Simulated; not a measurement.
# Al2O3 (R-3c): Br_O, q = +1, part 2 of 2

One charge state (+1) of a substitutional impurity in Al2O3 (R-3c), run in a cell of 80 host atoms with 1 O taken out and 1 Br put in.

Plane-wave PAW DFT, PBEsol; relaxation and single points of a defect supercell at fixed charge in a uniform background.

So far: The starting structure; Relaxation, PBEsol.

### Step 3. Levels and charges at this geometry

Level of this step: plane-wave PAW DFT, PBEsol; single point of a charged defect supercell on the structure relaxed with PBEsol; PAW set soft_1.

Defect states can disperse in a cell of this size, so the energy is taken again at a 2×2×2 shifted mesh, on the relaxed structure. This run also reports how far each state near the gap is spread.

The sampling is now a 2×2×2 shifted mesh.

qp1.point/input.yaml

```yaml
crystal:
  checkpoint: "../qp1.relax.run"
  host: checkpoint
total_charge: 1
basis:
  ecutwfc: 420
  xc_grid: 2
hamiltonian:
  xc: pbesol
  pseudopotentials: { kind: paw, paw: { folder: soft_1 }, xc_functional: pbe }
kpoints:
  mp_grid: { grid: [2, 2, 2], shift: [0.5, 0.5, 0.5] }
scf:
  occupations: { method: fermi_dirac, width: 0.01 }
  max_iter: 60
output:
  forces: true
  eigenvalues: true
  charged_corrections:
    epsilon: [3.29, 3.29, 3.26]
    static_epsilon: [9.66, 9.66, 11.75]
    defect_position: [0.625, 0.277916, 0.472084]
  eigenstates: { localisation: true }
  populations: true
  band_densities: [{ bands: [v1, v1] }, { bands: [c1, c1] }]
  write_density: true
  write_potential: true
  volumetric_format: npy
checkpoint:
  read: "../qp1.relax.run"
  write: "../qp1.point.run"
  compress: false
  write_wavefunctions: false
  write_every: 100000
```

The run is started by

```console
$ dft run input.yaml --threads 4 --pin off --max-ram 7536MiB --backend cpu --events-out ev --progress --plain --runs-dir out
```

Numbers of over 12 decimals in the logs are rounded to 6 here.

The program printed:

```text
[...]
crystal.checkpoint: the structure is that of <dir>, a `relax` run, at its step 6: its result, under pbesol at a charge of 1 e; 80 atoms read, 0 with a starting moment; crystal.structure_sha256 for this input is
[...]
Crystal: 80 atoms, lattice volume = 684.717 Å³
Basis set: ecut = 420 eV, 13355 PW (Γ), exchange–correlation on 144×144×144 points (8 copies of the dense FFT grid, shifted against one another)
Bands: 272, of which v1, the nominal top of the filled ones, is band 192 counted from 1 (191 counted from 0)
Symmetry: 1 space group operations
[...]
k-points: 4 of 8 (time reversal used)
[...]
SCF iter   6: F=-46011.666472 eV  HF=-46011.666472 eV  |F-HF|=3.40e-9  |Δ(HF+E_count)|=   3.82e-8  Δρ=1.12e-6  dr2=6.85e-9  ethr=2.60e-11  ⟨swp⟩=9.8  Hψ=7127  notcnv=0
SCF 1 converged in 6 iterations: F = -46011.666472 eV  dr2 = 6.85e-9
[...]
SCF converged after 6 iterations
Free energy (F): -46011.666472 eV
[...]
Internal energy: -46011.666472 eV  (E = F + TS)
E sigma→0 (E₀):  -46011.666472 eV
Fermi energy:    11.070121 eV
[...]
--- Forces (eV/Å), atoms counted from 1 ---
  atom   1  Al    -0.00052079    -0.00374290    -0.00289944
  atom   2  Al    -0.01411264    -0.00880368    -0.02817202
  [... 13 atoms left out ...]
  atom  16  O      0.00927276     0.01250647     0.01321433
  [... 1 atom left out ...]
  atom  18  O     -0.00842675     0.00759378    -0.00006880
  [... 22 atoms left out ...]
  atom  41  Al     0.01468204     0.01341247     0.01673839
  [... 7 atoms left out ...]
  atom  49  Br     0.00983743    -0.01587309     0.00204893
  [... 3 atoms left out ...]
  atom  53  Al     0.00080182    -0.00317207     0.00111305
  atom  54  Al     0.00173518     0.00157594    -0.00568293
  [... 2 atoms left out ...]
  atom  57  O     -0.00101436    -0.00621648    -0.00282338
  atom  58  O     -0.00183264     0.00693353    -0.00263748
  [... 21 atoms left out ...]
  atom  80  O     -0.01410123    -0.00598539    -0.00245510
  max |Σ_I F_I| component: 1.15e-7 eV/Å
[...]
F Makov-Payne    = n/a  (the rows are of the electrons' constant alone; dft place-levels tells what screens the charge)
[...]
--- Band table (eV) ---
[...]
[... further k-points left out ...]
--- Löwdin populations: 80 sites ---
  site symbol       q [e]
     0     Al      1.7298
     1     Al      1.8580
  [... 13 atoms left out ...]
    15      O      6.7721
  [... 1 atom left out ...]
    17      O      6.7716
  [... 22 atoms left out ...]
    40     Al      1.8582
  [... 7 atoms left out ...]
    48     Br      6.6641
  [... 3 atoms left out ...]
    52     Al      1.8155
    53     Al      1.8155
  [... 2 atoms left out ...]
    56      O      6.7707
    57      O      6.7715
  [... 21 atoms left out ...]
    79      O      6.7721
  spilling = 0.007992 (of n_electrons = 384.000000)
--- Band densities, each state counted as filled ---
  window                                       electrons  max residual (eV)  cut levels
  bands: [v1, v1]                               2.000000             3.5e-9           0
  bands: [c1, c1]                               2.000000             4.3e-5           0
```

Wall time 60 s (4 threads of Intel Xeon Platinum 8259CL at 2.50GHz (Skylake/Cascade Lake), shared host); peak memory 3.6 GiB; 3.7 min of CPU time.

Under PBEsol at a 2×2×2 shifted mesh the largest force component on this structure is 0.03 eV/Å.

From eigenstates.tsv, first k-point; energies on the run's zero. The participation number counts the atoms that a state is spread over, of 80; bands count from 0.

```tsv
spin	band	energy (eV)	occupation	participation	largest share on	share
both	186	7.532	2.00	41.1	O45	0.04
both	187	7.618	2.00	38.6	O10	0.06
both	188	7.622	2.00	40.3	O66	0.05
both	189	7.744	2.00	33.8	Br49	0.07
both	190	7.957	2.00	11.7	Br49	0.24
both	191	7.985	2.00	17.6	Br49	0.16
both	192	14.145	0.00	78.6	Al54	0.02
both	193	15.557	0.00	53.7	Br49	0.06
both	194	15.647	0.00	18.2	Br49	0.14
both	195	15.959	0.00	13.6	Br49	0.19
both	196	16.390	0.00	33.8	Br49	0.11
```

Under PBEsol at the first k-point of a 2×2×2 shifted mesh, the highest filled state is spread over 18 of 80 atoms, and the lowest empty one, 6.16 eV above it, is spread over 79 of 80 atoms.

Valence electrons by atom (Löwdin), nearest atoms first, with the excess over far atoms of the same element, which can also hold differences between inequivalent host sites (the log counts sites from 0):

```tsv
atom	distance from the centre (Å)	electrons	excess
Br49	0.18	6.664	-
Al54	2.17	1.816	0.080
Al53	2.18	1.815	0.080
Al41	2.27	1.858	0.123
Al2	2.28	1.858	0.122
O80	2.54	6.772	0.002
O16	2.55	6.772	0.002
O58	2.68	6.772	0.001
```

Smooth density of the highest filled band in the ac plane at fractional y = 0.278, through the centre, with atoms of Al and O and Br within 0.45 Å of it.

Ten even steps from '0' (0.00 Å⁻³) to '9' (0.14 Å⁻³), each cell a mean:
```
00000000000000000131000000000
00000000000000000021000000000
00000000000000000000000000000
00000000000000000000000000000
00000000000000000000000000000
00000000000000000000000000000
00000000000000000000000000000
00000000000000000000000000000
00000000000000000000000000000
00000000000000012321000000000
00000000002100003774100001000
00012000002200012489400012200
00233100000100025303410011000
00011000000000015982110000000
00000000000000001598310000000
00000000000000000024310000000
00000000000000000000100000000
00000000000000000000000000000
00000000000000000000000000000
00000000000000000000000000000
00000000000000000000000000000
00000000000000000000000000000
00000000000000000100000000000
00000000000000000230000000000
```
Columns run along a (10.3 Å), rows up along c (10.3 Å). Atoms in or near the plane, at fractional coordinates: Al at (0.32, 0.32), O at (0.12, 0.47), Al at (0.33, 0.82), O at (0.37, 0.53), O at (0.13, 0.97), O at (0.87, 0.03), Br at (0.62, 0.45), Al at (0.82, 0.83), O at (0.88, 0.53), O at (0.63, 0.97).

Smooth density of the lowest empty band in the ac plane at fractional y = 0.278, through the centre, with atoms of Al and O and Br within 0.45 Å of it.

Ten steps, logarithmic in the rise over the least value, from '0' (0.03 × 1e-2 Å⁻³) to '9' (3.52 × 1e-2 Å⁻³), each cell a mean:
```
42799624425642324898434235424
44378734543211332488524432113
44323424555432233223224444433
23333345554554223343345444443
11134456654555211245556644443
21124555665555322235666654444
32223555555555422235666555444
44333555444444332224665554444
44444444333333222234554434444
22334442111232000123442112343
12332431354122024432221465233
23786232266511025654110377523
32799623325520114545401135523
43378733443211102444522333223
44313323445432210134432445444
33333345544554211000112444454
20123456654454211122223443344
32212455665444311234443444444
53222455555544432345554444555
55433445555444444445654444555
55555444334444444556654334455
43345543112344322355542222455
32433443144234313434542564244
34886244157523315874342477434
```
Columns run along a (10.3 Å), rows up along c (10.3 Å). Atoms in or near the plane, at fractional coordinates: Al at (0.32, 0.32), O at (0.12, 0.47), Al at (0.33, 0.82), O at (0.37, 0.53), O at (0.13, 0.97), O at (0.87, 0.03), Br at (0.62, 0.45), Al at (0.82, 0.83), O at (0.88, 0.53), O at (0.63, 0.97).

Electrostatic potential energy in the ac plane at fractional y = 0.278, through the centre, with atoms of Al and O and Br within 0.45 Å of it. With pseudopotentials it is smooth inside the atoms' cores, unlike the true potential.

Ten even steps from '_' (-29 eV) to '@' (14 eV), each cell a mean:
```
%%##::____::%%%%%%##==::++%%%%%%++______**%%%%%%++--==##%%
%%%%##--__..********####%%%%%%%%%%++..__==##++++**##%%%%%%
@@@@@@@@##**##**++**++**%%@@@@@@@@@@%%######++****++##@@@@
@@@@@@@@@@@@@@##++##%%++**%%@@@@@@@@@@@@@@%%****@@##++##@@
@@@@@@@@@@@@@@%%****##**++##@@%%@@@@@@@@@@@@##******++**%%
%%##%%@@@@@@@@@@%%##++++++##%%%%##%%@@@@@@@@@@%%**++++**%%
%%%%####%%@@@@@@@@@@%%%%##%%@@%%######%%@@@@@@@@@@%%%%%%%%
@@%%******%%@@@@@@@@@@@@@@@@@@@@%%##**##%%@@@@@@@@@@@@@@@@
@@%%##**++**%%@@@@@@@@@@@@@@@@@@%%%%****##%%@@@@@@@@@@@@@@
@@@@%%##****##%%@@%%@@@@@@@@@@%%%%%%######%%@@@@@@@@@@@@@@
@@%%++**%%%%%%%%**--++%%@@@@%%**----++##%%%%@@**==++%%@@@@
%%**..__--%%%%@@##::..==%%@@%%++______::##%%@@##....==%%%%
%%##::____--%%%%%%**----##@@%%##..______::##%%@@**::--##%%
%%@@##--....********####%%@@@@%%**..______==##########%%@@
@@@@@@@@######++++**++##%%@@@@@@%%**--....==##**++++##%%@@
@@@@@@@@@@@@%%****%%%%++##@@@@@@@@@@%%##**####**++**++**%%
%%@@@@@@@@@@@@%%****##**++%%@@@@@@@@@@@@@@@@%%##++****++**
%%####%%@@@@@@@@%%**++++++##%%%%%%%%@@@@@@@@@@@@##++++++++
%%%%####%%@@@@@@@@@@%%####%%%%%%####%%%%@@@@@@@@@@%%##****
%%%%##**##%%@@@@@@@@@@@@@@@@@@%%##****##%%@@@@@@@@@@@@%%%%
@@@@%%******%%@@@@@@@@@@@@@@@@@@%%**++++##%%@@@@@@@@@@@@@@
@@@@@@%%##**##%%@@@@@@@@@@@@@@@@@@%%##****%%@@%%%%@@@@@@@@
@@%%****%%%%%%%%%%++++##@@@@@@@@**++##%%%%%%%%++--++%%@@@@
%%**..__--%%%%%%%%==..--##%%%%%%--__..++%%%%%%**....++%%%%
```
Columns run along a (10.3 Å; values clipped at the 3rd and 97th percentile), rows up along c (10.3 Å). Atoms in or near the plane, at fractional coordinates: Al at (0.32, 0.32), O at (0.12, 0.47), Al at (0.33, 0.82), O at (0.37, 0.53), O at (0.13, 0.97), O at (0.87, 0.03), Br at (0.62, 0.45), Al at (0.82, 0.83), O at (0.88, 0.53), O at (0.63, 0.97).

From the caveats of place-levels on the PBEsol run of this state at a 2×2×2 shifted mesh, each cut to its opening words:

- charge +1: it parts from the run at its places by a charge that spreads by about 3.8 Å along one vector (1.4 Å or more is wide), by its potential at epsilon [3.29, 3.29, [...]
- charge +1: its displacements don't fall off away from the defect: farther atoms stand 0.016 Å off the host's places

### Step 4. What came out

| Item | Value |
| --- | --- |
| charge | +1 |
| total moment | none, the run has no spin polarisation |
| energy gained in the first finished relaxation of this state as set up | 10.15 eV, from the randomly displaced start |
| largest displacement from the ideal sites | 0.41 Å |
| neighbours of Br49 | Al 2.19, Al 2.19, Al 2.31, Al 2.31, O 2.70, O 2.70, O 2.70, O 2.70, O 2.72, O 2.72 Å |
| move of Br49 off its site | 0.18 Å |
| highest filled state at the first k-point | spread over 18 of 80 atoms |
| lowest empty state at the first k-point | 6.16 eV above it, spread over 79 of 80 atoms |

What this shows: At charge +1 the cell relaxes by 10.15 eV from its start (a figure that depends in part on that start) in its first finished relaxation; after the last one (PBEsol) atoms stand up to 0.41 Å from the ideal sites; at the first k-point the highest filled state is spread over 18 of 80 atoms and the lowest empty one lies 6.16 eV above it. place-levels (PBEsol) holds charge +1 at 0 μB, and puts (+1/0) at 6.06 eV (with band filling) above the valence top, with a gap of 6.04 eV. The energy fell by 10.146 eV from the randomly displaced start; against the sites as typed, Al2 ends farthest off, by 0.41 Å, once the mean shift is taken out. Against a neutral run at the same places, place-levels reads the difference in charge as wide (3.81 Å where it is widest against the cell, wide from 1.36 Å); the carrier so read can be that of either run. Limits: PBEsol makes the gap too small and tends to spread out bound carriers.

[Logs are printed without paths, hosts, clocks, repeated set-up lines and the standing remarks that a program may print on its own settings, such as how far it seeks lower states.]

[Hosts, paths, dates, database ids (printed as entryN), source tags and the programs' standing remarks are cut or masked in the printed files.]

[A defect's name tells the site on which it was built; relaxed atoms can leave that site.]

[For some hosts the program warned that the k-mesh of the response run may be too coarse for force constants and the static dielectric constant; such warnings are not shown here.]
